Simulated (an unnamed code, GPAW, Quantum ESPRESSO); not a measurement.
# Bands by layer and vacuum level of monolayer T-NiS2, part 2 of 8

Aim: the bands that angle-resolved photoemission would see on monolayer T-NiS2, and the vacuum level.

unnamed code, Quantum ESPRESSO 7.5 and GPAW 26.7.0; DFT, PBEsol, plane-wave PAW, default files, scalar-relativistic (the session's first sound run).

So far, gap on the k-mesh (eV): step 3 (relaxing the atoms) 0.763.

### 4. Layer-resolved bands, DOS and potential

The main run: bands along the zone's path, the projected DOS and the planar potential.

Input file input.yaml:

```yaml
crystal:
  lattice:
    - [3.282182835, 0.0, 0.0]
    - [-1.6410914175, 2.842453715, 0.0]
    - [0.0, 0.0, 17.3601520702]
  atoms:
    - { symbol: S, position: [0.0, 0.0, 0.5668782787] }
    - { symbol: Ni, position: [0.6666666667, 0.3333333333, 0.5], spin: 1.0 }
    - { symbol: S, position: [0.3333333333, 0.6666666667, 0.4331217213] }
magnetization:
  spin_polarized: true
kpoints:
  mp_grid: { grid: [12, 12, 1] }
scf:
  occupations: { method: fermi_dirac, width: 0.02 }
  n_extra_bands: 8
hamiltonian:
  xc: pbesol
  pseudopotentials: { kind: paw }
output:
  forces: true
  write_potential: true
  volumetric_format: []
  efg: { contact_densities: true }
  dos:
    projected: true
    de: 0.05
    e_range: [-30, 12]
    method: { smearing: { sigma: 0.12, scheme: gaussian } }
  eigenstates:
    kpoints:
      - [0.33333333, 0.33333333, 0.0]
      - [0.31666667, 0.31666667, 0.0]
      - [0.3, 0.3, 0.0]
      - [0.28333333, 0.28333333, 0.0]
      - [0.26666667, 0.26666667, 0.0]
      - [0.25, 0.25, 0.0]
      # [... 40 more points ...]
      - [0.36666667, 0.26666667, 0.0]
      - [0.35, 0.3, 0.0]
    e_range: [-8.0, 6.0]
    unfold:
      supercell_matrix: [[1, 0, 0], [0, 1, 0], [0, 0, 1]]
      layers:
        axis: 3
        edges: [0.202709, 0.40432, 0.465438, 0.534562, 0.59568, 0.797291]
```

Run with:

```sh
> dft run input.yaml --threads 4 --pin off --max-ram 12288MiB --backend cpu --events-out ev --progress --plain --runs-dir out
```

Numbers of over 12 decimals in the logs are rounded to 6 here.

The log of the run:

```text
[...]
Crystal: 3 atoms, lattice volume = 161.961 Å³
Basis set: ecut = 420 eV, 3227 PW (Γ), exchange–correlation on 48×48×240 points (8 copies of the dense FFT grid, shifted against one another)
Bands: 23, of which v1, the nominal top of the filled ones, is band 15 counted from 1 (14 counted from 0)
Symmetry: 12 space group operations
[...]
k-points: 19 of 144
[...]
Starting moments: Σ|m| = 1 μB on 1 of 3 sites
[...]
SCF iter   1: F=—  HF=-7575.390483 eV  |F-HF|=—  |Δ(HF+E_count)|=         —  Δρ=5.33e-2 (↑5.33e-2 ↓2.52e-2)  dr2=1.64e0  dr2_m=1.74e0  M=0.000 μB ∫|m|=0.136 μB  β_m=0.30  ethr=3.10e-3  ⟨swp⟩=10.5  Hψ=5919  notcnv=0
[...]
SCF iter  12: F=-7575.617028 eV  HF=-7575.617028 eV  |F-HF|=4.74e-10  |Δ(HF+E_count)|=  4.89e-10  Δρ=3.08e-7 (↑3.08e-7 ↓2.94e-7)  dr2=5.02e-10  dr2_m=7.86e-13  M=0.000 μB ∫|m|=0.000 μB  ethr=1.00e-12  ⟨swp⟩=14.5  Hψ=6520  notcnv=0
SCF 1 converged in 12 iterations: F = -7575.617028 eV  dr2 = 5.02e-10
[...]
NSCF: frozen V_eff on 48 k-points
SCF converged after 12 iterations
Magnetization: 0.0000 μB (15.0000 up, 15.0000 down)
Absolute magnetization: 0.0000 μB (∫|ρ↑−ρ↓|, with the PAW one-centre terms)
[...]
Per-site moments (μB) at R_I (Å): [(-1.4470180805505853e-7, 0.916722), (2.824593519871994e-7, 0.916722), (-1.447018078419092e-7, 0.916722)]
Free energy (F): -7575.617028 eV
[...]
Internal energy: -7575.617027 eV  (E = F + TS)
E sigma→0 (E₀):  -7575.617027 eV
Entropy (-TS):   -0.000000 eV (-0.000 meV/atom)
Fermi energy:    -1.040597 eV
[...]
--- Forces (eV/Å), atoms counted from 1 ---
  atom   1  S      0.00000000     0.00000000     0.05078850
  atom   2  Ni     0.00000000    -0.00000000     0.00000000
  atom   3  S     -0.00000000     0.00000000    -0.05078850
  max |Σ_I F_I| component: 4.21e-30 eV/Å
--- PAW observables at the nuclei: V_zz in 10²¹ V/m², potentials from the cell's mean, atoms counted from 1 ---
  atom   1  S  V_zz =    -2.733031   η = 0.0000   by run symmetry: allowed
            electrostatic potential = -1623.327575 V   contact ρ = 19705.493186 e/Å³   contact ρ_s (e/Å³): all electrons -0.000001, valence -0.000001
  atom   2  Ni V_zz =    +1.502844   η = 0.0000   by run symmetry: allowed
[...]
atom   3  S  V_zz =    -2.733031   η = 0.0000   by run symmetry: allowed
[...]
--- Band table (eV; the first three rows and the last of 38) ---
  k-point 0 ↑: bands = [... 11 lower, -2.7462, -2.1768, -1.2695, -1.2695, 0.6759, 0.6759, 3.8725, 4.0538, ... 4 higher]
  k-point 1 ↑: bands = [... 11 lower, -2.8452, -2.0367, -1.5817, -1.3602, 0.2736, 0.6104, 4.0106, 4.2152, ... 4 higher]
  k-point 2 ↑: bands = [... 11 lower, -3.1498, -2.1235, -1.7201, -1.6485, -0.4954, 0.5008, 4.3818, 4.5570, ... 4 higher]
  k-point 18 ↓: bands = [... 11 lower, -4.4925, -3.7085, -2.8165, -2.8165, -0.4850, -0.4850, 5.6235, 7.3383, ... 4 higher]
```

It took 7.5 s on 4 threads of Arm Neoverse V1, shared host; peak memory 0.56 GiB; 28 s of CPU time.

Numbers from this step:

| Item | Value |
| --- | --- |
| free energy | -7575.6170 eV |
| Fermi energy | -1.041 eV |
| gap on the k-mesh | 0.4794 eV |
| zero of energy | valence-band maximum |
| share of occupied states in no projected shell | 0.0116 of the occupied states in the window |
| ionisation potential, upper face | 5.684 eV |
| upper vacuum level less the lowest empty level (Kohn–Sham affinity) | 5.205 eV |
| ionisation potential, lower face | 5.684 eV |

A(k,E), total, spin up over k along the path and E. Zero: valence-band maximum.

Ten even steps from '0' (0.01 eV⁻¹) to '9' (5.11 eV⁻¹), each cell a mean:
```
000000004432113442221000120000
000000000023432000001222100000
000000000000000000000000000000
000000000000000000000000000000
000000000000000000000000000000
000000000000000000000000000000
000000000124543221111111000000
012222223431002111112333443200
542222332100000122221000002345
001110000024442101000000000000
000012235652125654200000000000
012221353112321123542100000010
543335311222222221234533455545
234543221001111012234589754332
332000013554445532223321222333
555433342000000022000111113455
000145310000000002444444454100
002222455555555544432211111210
543443223332223332210111122245
333100000000000000022100000123
000000000000000000000222222100
000000000000000000000000000000
```
Columns: k along the path (Å⁻¹) from 0 to 3.02; rows upwards: E (eV) from -7.47 to 5.93.

A(k,E), total, spin dn over k along the path and E. Zero: valence-band maximum.

Ten even steps from '0' (0.01 eV⁻¹) to '9' (5.11 eV⁻¹), each cell a mean:
```
000000004432113442221000120000
000000000023432000001222100000
000000000000000000000000000000
000000000000000000000000000000
000000000000000000000000000000
000000000000000000000000000000
000000000124543221111111000000
012222223431002111112333443200
542222332100000122221000002345
001110000024442101000000000000
000012235652125654200000000000
012221353112321123542100000010
543335311222222221234533455545
234543221001111012234589754332
332000013554445532223321222333
555433342000000022000111113455
000145310000000002444444454100
002222455555555544432211111210
543443223332223332210111122245
333100000000000000022100000123
000000000000000000000222222100
000000000000000000000000000000
```
Columns: k along the path (Å⁻¹) from 0 to 3.02; rows upwards: E (eV) from -7.47 to 5.93.

A(k,E), top over k along the path and E. Zero: valence-band maximum.

Ten even steps from '0' (0.00 eV⁻¹) to '9' (1.54 eV⁻¹), each cell a mean:
```
000000018973236995321000120000
000000000147875100001222100000
000000000000000000000000000000
000000000000000000000000000000
000000000000000000000000000000
000000000000000000000000000000
000000000011111000000000000000
001111111110001000001222222100
331111111000000011111000001233
000000000001110000000000000000
000002234541113443100000000000
001110111013331111221000000000
111112100111111100011221222211
000110000000000000001223211000
111000000000000000000000010111
332210000000000000000000001223
000012100000000000111111111000
000001222100000122211100000000
111111001222222211000000111111
001000000000000000000000000000
000000000000000000000000000000
000000000000000000000000000000
```
Columns: k along the path (Å⁻¹) from 0 to 3.02; rows upwards: E (eV) from -7.47 to 5.93.

A(k,E), middle over k along the path and E. Zero: valence-band maximum.

Ten even steps from '0' (0.0 eV⁻¹) to '9' (6.4 eV⁻¹), each cell a mean:
```
000000000000000000000000000000
000000000000000000000011000000
000000000000000000000000000000
000000000000000000000000000000
000000000000000000000000000000
000000000000000000000000000000
000000000012321111000111000000
001111111210001100001222332100
331111221000000111221000001233
000000000001110000000000000000
000001112320002322100000000000
112211342101110023332000000111
653345211222222211234433455556
334653321011111012234689865433
221000014666666643333221122222
444322342000000022000111112344
000133210000000001344434443100
001111344555555544321110000100
321222222222222222200000011123
111000000000000000011000000011
000000000000000000000111111000
000000000000000000000000000000
```
Columns: k along the path (Å⁻¹) from 0 to 3.02; rows upwards: E (eV) from -7.47 to 5.93.

Peaks of A(k,E) at the labelled points: for each region the eleven nearest the zero at most, each over 6 % of that point's highest, and the highest may be left out; weight and spread sum the levels within three half widths or 0.3 eV, so near peaks share levels. Peaks of the spectral function, the first 40 of 68 rows:

```tsv
point	weight on	E (eV)	A (1/eV)	weight near the peak	rms spread of levels (eV)
K	total	-5.81	7.44	2	0
K	total	-5.49	13.23	4	0
K	total	-3.33	15.38	6	0.06
K	total	-2.43	6.768	2	0
K	total	-1.55	12.89	4	0
K	total	0.79	12.75	4	0
K	top	-5.81	0.323	0.085	0
K	top	-5.49	0.633	0.192	0
K	top	-3.33	1.384	0.535	0.059
K	top	-1.55	0.669	0.208	0
K	top	0.79	1.366	0.429	0
K	middle	-5.81	2.073	0.516	0
K	middle	-5.49	5.07	1.55	0
K	middle	-3.35	8.508	2.742	0.03
K	middle	-2.43	5.635	1.706	0
K	middle	-1.55	9.764	3.038	0
K	middle	0.79	5.849	1.832	0
Γ	total	-5.43	6.615	2	0
Γ	total	-4.73	12.85	4	0
Γ	total	-2.71	12.82	4	0
Γ	total	-1.47	6.713	2	0
Γ	total	-0.91	6.773	2	0
Γ	total	0.01	12.8	4	0
Γ	total	1.95	12.79	4	0
Γ	total	5.15	7.999	4	0.091
Γ	total	5.31	8.031	4	0.091
Γ	top	-5.43	1.012	0.318	0
Γ	top	-1.47	0.57	0.165	0
Γ	top	-0.91	1.423	0.439	0
Γ	top	0.01	0.74	0.227	0
Γ	top	1.95	0.692	0.215	0
Γ	top	5.15	2.382	1.166	0.091
Γ	top	5.31	2.262	1.166	0.091
Γ	middle	-5.43	2.971	0.877	0
Γ	middle	-4.73	9.017	2.818	0
Γ	middle	-2.71	11.16	3.496	0
Γ	middle	-1.47	3.958	1.201	0
Γ	middle	-0.91	1.86	0.527	0
Γ	middle	0.01	1.742	0.529	0
Γ	middle	1.95	4.976	1.559	0
```

The DOS has structure finer than the step of the table below, so its rows give means over 1 eV, whole bins alone (the curve runs from -16.9 to 7.65 eV). Peaks (eV: height): total -12.3: 6.16, -5.1: 4.53, -4.3: 4.67, -2.2: 6.80; S 3p -5.1: 3.00, -0.7: 2.24, 0.8: 2.36, 1.4: 2.99; Ni 3d -4.3: 2.52, -3.9: 1.97, -2.9: 1.88, -2.2: 5.57; S 3s -12.3: 5.55; Ni 4s -14.8: 0.229, 5.6: 0.392, 6.4: 0.343, 7.0: 0.412.

* holds the states left over by the projection beside any projected weight of its own. The DOS by E, zero at the valence-band maximum; means over each step; values in states/eV/cell:

```tsv
E (eV)	total	S 3p	Ni 3d	S 3s	Ni 4s	Ni 4p*
-16	1.8e-5	0	0	9.8e-6	7.0e-6	0
-15	0.366	0.0213	0.00130	0.218	0.125	2.2e-4
-14	0.651	0.0521	0.00463	0.458	0.134	0.00107
-13	1.27	0.0680	0.0315	1.11	0.0540	0.00252
-12	1.71	0.0199	0.126	1.55	0.0134	0.00133
-11	0	0	0	0	0	0
-10	0	0	0	0	0	0
-9	0	0	0	0	0	0
-8	0	0	0	0	0	0
-7	0.232	0.155	0.0369	0.00832	0.0290	0.00282
-6	1.32	0.889	0.269	0.0392	0.102	0.0234
-5	3.22	1.86	1.13	0.127	0.0534	0.0465
-4	3.29	1.44	1.69	0.0640	0.0422	0.0489
-3	2.33	0.812	1.42	0.0449	0.0103	0.0396
-2	4.45	1.29	2.96	0.0838	0.0528	0.0580
-1	2.53	1.50	0.961	0.0195	0.00345	0.0411
0	0.751	0.640	0.0898	0.00466	6.1e-4	0.0164
1	3.03	1.97	0.923	0.0733	0.00347	0.0587
2	0.850	0.610	0.227	0.00418	1.4e-4	0.00977
3	0	0	0	0	0	0
4	0	0	0	0	0	0
5	0.401	0.0320	0.00393	0.00872	0.0782	0.278
6	1.84	0.107	0.0105	0.0185	0.192	1.51
7	2.76	0.121	0.0165	0.0220	0.201	2.40
```

This run's widths, added to any smearing of the DOS itself: Gaussian 0.35 eV, Lorentzian 0.2 eV plus 0.08 an eV of depth. Intensity against binding energy, zero at the valence-band maximum; values in % of the maximum within 13 eV:

```tsv
binding energy (eV)	21.2 eV	100 eV	1486.7 eV	2150 eV	8047.8 eV
-1	3.53	1.97	2.34	1.92	0.702
0	30.2	8.57	10.7	8.67	2.24
1	87.4	43.8	47.5	36.4	7.83
2	92.8	94.3	95.5	72.3	17.7
3	65.8	59.0	60.4	45.8	10.9
4	88.6	59.2	64.2	50.2	14.2
5	99.3	46.5	57.0	47.4	18.1
6	51.1	18.5	25.6	22.6	11.3
7	14.8	5.63	8.75	8.18	5.01
8	4.23	2.19	4.29	4.39	3.27
9	2.18	1.55	4.40	4.94	4.33
10	1.37	1.64	6.72	7.98	7.60
11	0.953	2.93	15.6	19.1	18.8
12	-	10.2	60.6	74.8	74.6
13	-	10.1	63.6	78.9	79.5
14	-	5.23	34.1	42.5	44.0
15	-	2.78	18.3	22.9	24.2
16	-	1.16	7.03	8.73	9.09
```

Maxima picked by a test of local sharpness, so broad peaks and shoulders can be missing; peaks within 0.45 eV of a curve's cut are left out. Valence peaks, by row:

```tsv
photon energy (eV)	binding energy (eV)	height (% of the maximum within 13 eV)	main shell	its share (%)
21.2	5.071	100	S 3p	91.5
21.2	1.721	96.86	S 3p	80.85
21.2	0.7211	92.35	S 3p	93.8
100	12.42	13.3	S 3s	76.72
100	4.221	60.01	Ni 3d	81.25
100	2.171	100	Ni 3d	90.56
1487	12.47	80.85	S 3s	95.38
1487	4.271	65.04	Ni 3d	65.99
1487	2.171	100	Ni 3d	79.78
2150	12.47	100	S 3s	96.73
2150	4.321	50.89	Ni 3d	58.19
2150	2.171	75.28	Ni 3d	73.43
8048	12.47	100	S 3s	97.87
8048	4.971	18.18	S 3s	52.41
8048	2.121	18.32	S 3s	38.86
```

From the valence-band maximum. The planar mean, electrostatic potential by z:

```tsv
z (Å)	planar mean, electrostatic potential (eV)
0.0	5.68
0.5	5.68
1.0	5.68
1.5	5.68
2.0	5.68
2.5	5.68
3.0	5.68
3.5	5.68
4.0	5.68
4.5	5.68
5.0	5.66
5.5	5.59
6.0	5.24
6.5	3.64
7.0	-3.02
7.5	-7.55
8.0	-8.95
8.5	-11.5
9.0	-10.7
9.5	-8.47
10.0	-6.95
10.5	-0.654
11.0	4.36
11.5	5.39
12.0	5.62
12.5	5.67
13.0	5.68
13.5	5.68
14.0	5.68
14.5	5.68
15.0	5.68
15.5	5.68
16.0	5.68
16.5	5.68
17.0	5.68
```

Shapes are the site's partial DOS without matrix elements, which overweights lines from ligand s bands. Intensity against emission energy less the core level's binding energy, zero at the valence-band maximum; read off at these points; values in % of the unpolarised maximum:

```tsv
emission energy less the core level's binding energy (eV)	S K-beta	S K-beta, E along x	S K-beta, E along y	S K-beta, E along z	S L2,3	Ni L-alpha
-16.50	0.915	0.819	0.819	1.11	4.27	0.340
-16.00	1.15	0.989	0.989	1.48	6.39	0.392
-15.50	1.54	1.26	1.26	2.10	10.7	0.465
-15.00	2.10	1.68	1.68	2.95	18.1	0.570
-14.50	2.74	2.23	2.23	3.74	26.4	0.725
-14.00	3.30	2.79	2.79	4.31	35.7	0.973
-13.50	3.71	3.22	3.22	4.69	49.3	1.40
-13.00	3.85	3.40	3.40	4.76	72.2	2.17
-12.50	3.56	3.23	3.23	4.20	98.8	3.08
-12.00	2.93	2.78	2.78	3.23	70.4	2.80
-11.50	2.49	2.45	2.45	2.56	30.3	1.87
-11.00	2.39	2.44	2.44	2.31	15.0	1.40
-10.50	2.54	2.65	2.65	2.32	8.81	1.26
-10.00	2.88	3.06	3.06	2.52	5.82	1.28
-9.50	3.42	3.70	3.70	2.88	4.16	1.41
-9.00	4.26	4.66	4.66	3.44	3.15	1.64
-8.50	5.57	6.20	6.20	4.31	2.50	2.00
-8.00	7.80	8.84	8.84	5.70	2.09	2.59
-7.50	12.1	14.1	14.1	8.16	1.89	3.61
-7.00	21.7	25.9	25.9	13.1	2.10	5.71
-6.50	39.0	47.1	47.1	22.6	3.18	9.71
-6.00	59.3	69.5	69.5	38.9	4.01	16.0
-5.50	85.3	93.4	93.4	69.1	5.79	27.6
-5.00	99.8	103	103	92.3	9.69	40.9
-4.50	93.1	97.3	97.3	84.7	5.88	54.5
-4.00	88.5	87.1	87.1	91.3	5.42	58.6
-3.50	76.8	77.9	77.9	74.5	6.67	59.0
-3.00	67.2	73.3	73.3	55.0	3.81	64.8
-2.50	67.3	66.2	66.2	69.6	3.96	83.7
-2.00	82.6	68.8	68.8	110	7.34	94.9
-1.50	90.2	73.7	73.7	123	3.81	71.1
-1.00	90.6	75.9	75.9	120	1.78	42.1
-0.75	92.2	75.4	75.4	126	1.95	30.2
-0.50	84.7	68.5	68.5	117	1.29	20.3
0.00	41.5	39.0	39.0	46.5	0.459	8.88
0.50	15.7	14.6	14.6	18.0	0.352	4.88
1.00	8.49	7.75	7.75	9.98	0.306	3.28
```

Window up to 7.7 eV. Shell moments, by row:

```tsv
element	shell	occupied states an atom	centre of occupied part (eV)	rms width of occupied part (eV)	centre up to the window's top (eV)	rms width up to the window's top (eV)
S	3s	1.861	-11.95	2.895	-11.43	3.991
S	3p	4.342	-3.491	2.326	-2.186	3.118
Ni	4s	0.6203	-9.703	4.837	-2.518	8.759
Ni	4p*	0.2789	-3.358	2.158	6.005	2.498
Ni	3d	8.685	-3.198	1.857	-2.644	2.307
```

Table of broadened DOS, unweighted empty DOS by E, zero at the valence-band maximum; read off at these points:

E (eV), broadened DOS, unweighted empty DOS (states/eV/cell) and a bar:
```
    -0.95       0.00 
    -0.75       0.00 
    -0.55       0.00 
    -0.35       0.00 
    -0.05       0.03 
     0.15       0.19 ##
     0.35       0.75 #######
     0.55       1.75 ################
     0.75       2.53 #######################
     0.95       2.81 ##########################
     1.25       3.29 ##############################
     1.35       3.30 ##############################
     1.45       3.11 ############################
     1.65       2.23 ####################
     1.85       1.21 ###########
     2.05       0.47 ####
     2.25       0.11 #
     2.55       0.00 
     2.75       0.00 
     2.95       0.00 
     3.15       0.00 
     3.35       0.00 
     3.55       0.00 
     3.85       0.00 
     4.05       0.00 
     4.25       0.00 
     4.45       0.00 
     4.65       0.02 
     4.85       0.11 #
     5.15       0.59 #####
     5.35       1.10 ##########
     5.55       1.53 ##############
     5.75       1.68 ###############
     5.95       1.71 ################
     6.15       1.84 #################
     6.45       2.43 ######################
     6.65       2.82 ##########################
     6.85       3.03 ############################
     7.05       2.91 ##########################
```

The spectra weight each projected shell by its atomic cross section (Dirac–Hartree–Slater) and angular factor, for linear light with the analyser at 0° from the polarisation. Broadening, on top of any smearing of the DOS itself: a Gaussian of 0.35 eV and a Lorentzian of 0.2 eV plus 0.08 times the binding energy (full widths), Fermi edge at 300 K. Each atom is damped by exp[−depth/(λ cos θ)], θ = 0° from the normal, λ from the universal curve. Curves are cut 10 eV under the photon energy, above any shell that the free atom's threshold puts out of reach, or at the lower edge of the window: 11.2 eV at 21.2 eV, 17 eV at 100 eV, 17 eV at 1486.7 eV, 17 eV at 2150 eV and 17 eV at 8047.8 eV. A star in tables and legends marks shells that hold the states left over by the projection (1.2 % of the filled ones), a stand-in for orbitals that the files don't project on. Dipole terms alone, which is rough above 3 keV; no background, satellites or final-state effects.

Share of each shell in the spectrum's area (%), by photon energy:

```tsv
shell	21.2 eV	100 eV	1486.7 eV	2150 eV	8047.8 eV
S 3s	0.0	8.2	39.3	51.6	81.4
S 3p	86.7	17.5	16.9	14.8	5.0
Ni 4s	0.1	0.3	2.4	3.5	8.5
Ni 3d	13.0	73.9	41.1	29.8	4.9
```

Regions along c: top from 10.3 to 13.8 Å, middle from 8.1 to 9.3 Å.

States with weight above 0.08 nearest the zero at K of the zone, within the window kept, -6.7 to 6.2 eV (levels that the program groups as degenerate share a row):

```tsv
E (eV)	weight, total	weight, top	weight, middle	spin
-3.35	2.00	0.18	1.29	down
-3.35	2.00	0.18	1.29	up
-3.22	1.00	0.08	0.08	down
-3.22	1.00	0.08	0.08	up
-2.44	1.00	0.00	0.85	down
-2.44	1.00	0.00	0.85	up
-1.55	2.00	0.10	1.52	down
-1.55	2.00	0.10	1.52	up
0.78	2.00	0.21	0.92	down
0.78	2.00	0.21	0.92	up
```

States with weight above 0.08 nearest the zero at Γ of the zone, within the window kept, -6.7 to 6.2 eV (levels that the program groups as degenerate share a row):

```tsv
E (eV)	weight, total	weight, top	weight, middle	spin
-2.71	2.00	0.00	1.75	down
-2.71	2.00	0.00	1.75	up
-1.48	1.00	0.08	0.60	down
-1.48	1.00	0.08	0.60	up
-0.91	1.00	0.22	0.26	down
-0.91	1.00	0.22	0.26	up
0.00	2.00	0.11	0.27	down
0.00	2.00	0.11	0.27	up
1.95	2.00	0.11	0.78	down
1.95	2.00	0.11	0.78	up
```

States with weight above 0.08 nearest the zero at M of the zone, within the window kept, -6.7 to 6.2 eV (levels that the program groups as degenerate share a row):

```tsv
E (eV)	weight, total	weight, top	weight, middle	spin
-2.30	1.00	0.00	0.95	down
-2.30	1.00	0.00	0.95	up
-2.03	1.00	0.19	0.23	down
-2.03	1.00	0.19	0.23	up
-1.97	1.00	0.03	0.82	down
-1.97	1.00	0.03	0.82	up
1.34	1.00	0.11	0.55	down
1.34	1.00	0.11	0.55	up
1.72	1.00	0.07	0.35	down
1.72	1.00	0.07	0.35	up
```

The largest force component on a free atom is 0.051 eV/Å, a little over the usual target of 0.03 eV/Å. The starting moments died away, so the state found is non-magnetic.

(Part 2 of 8 ends here.)

[Logs are printed without paths, hosts, clocks, repeated set-up lines and the standing remarks that a program may print on its own settings, such as how far it seeks lower states.]

[Hosts, paths, dates, database ids (printed as entryN), source tags and the programs' standing remarks are cut or masked in the printed files.]

[Maps of the electrostatic potential energy from the unnamed code leave out the sawtooth potential of an applied field or a dipole correction, so their vacuum need not be flat; work functions include it.]
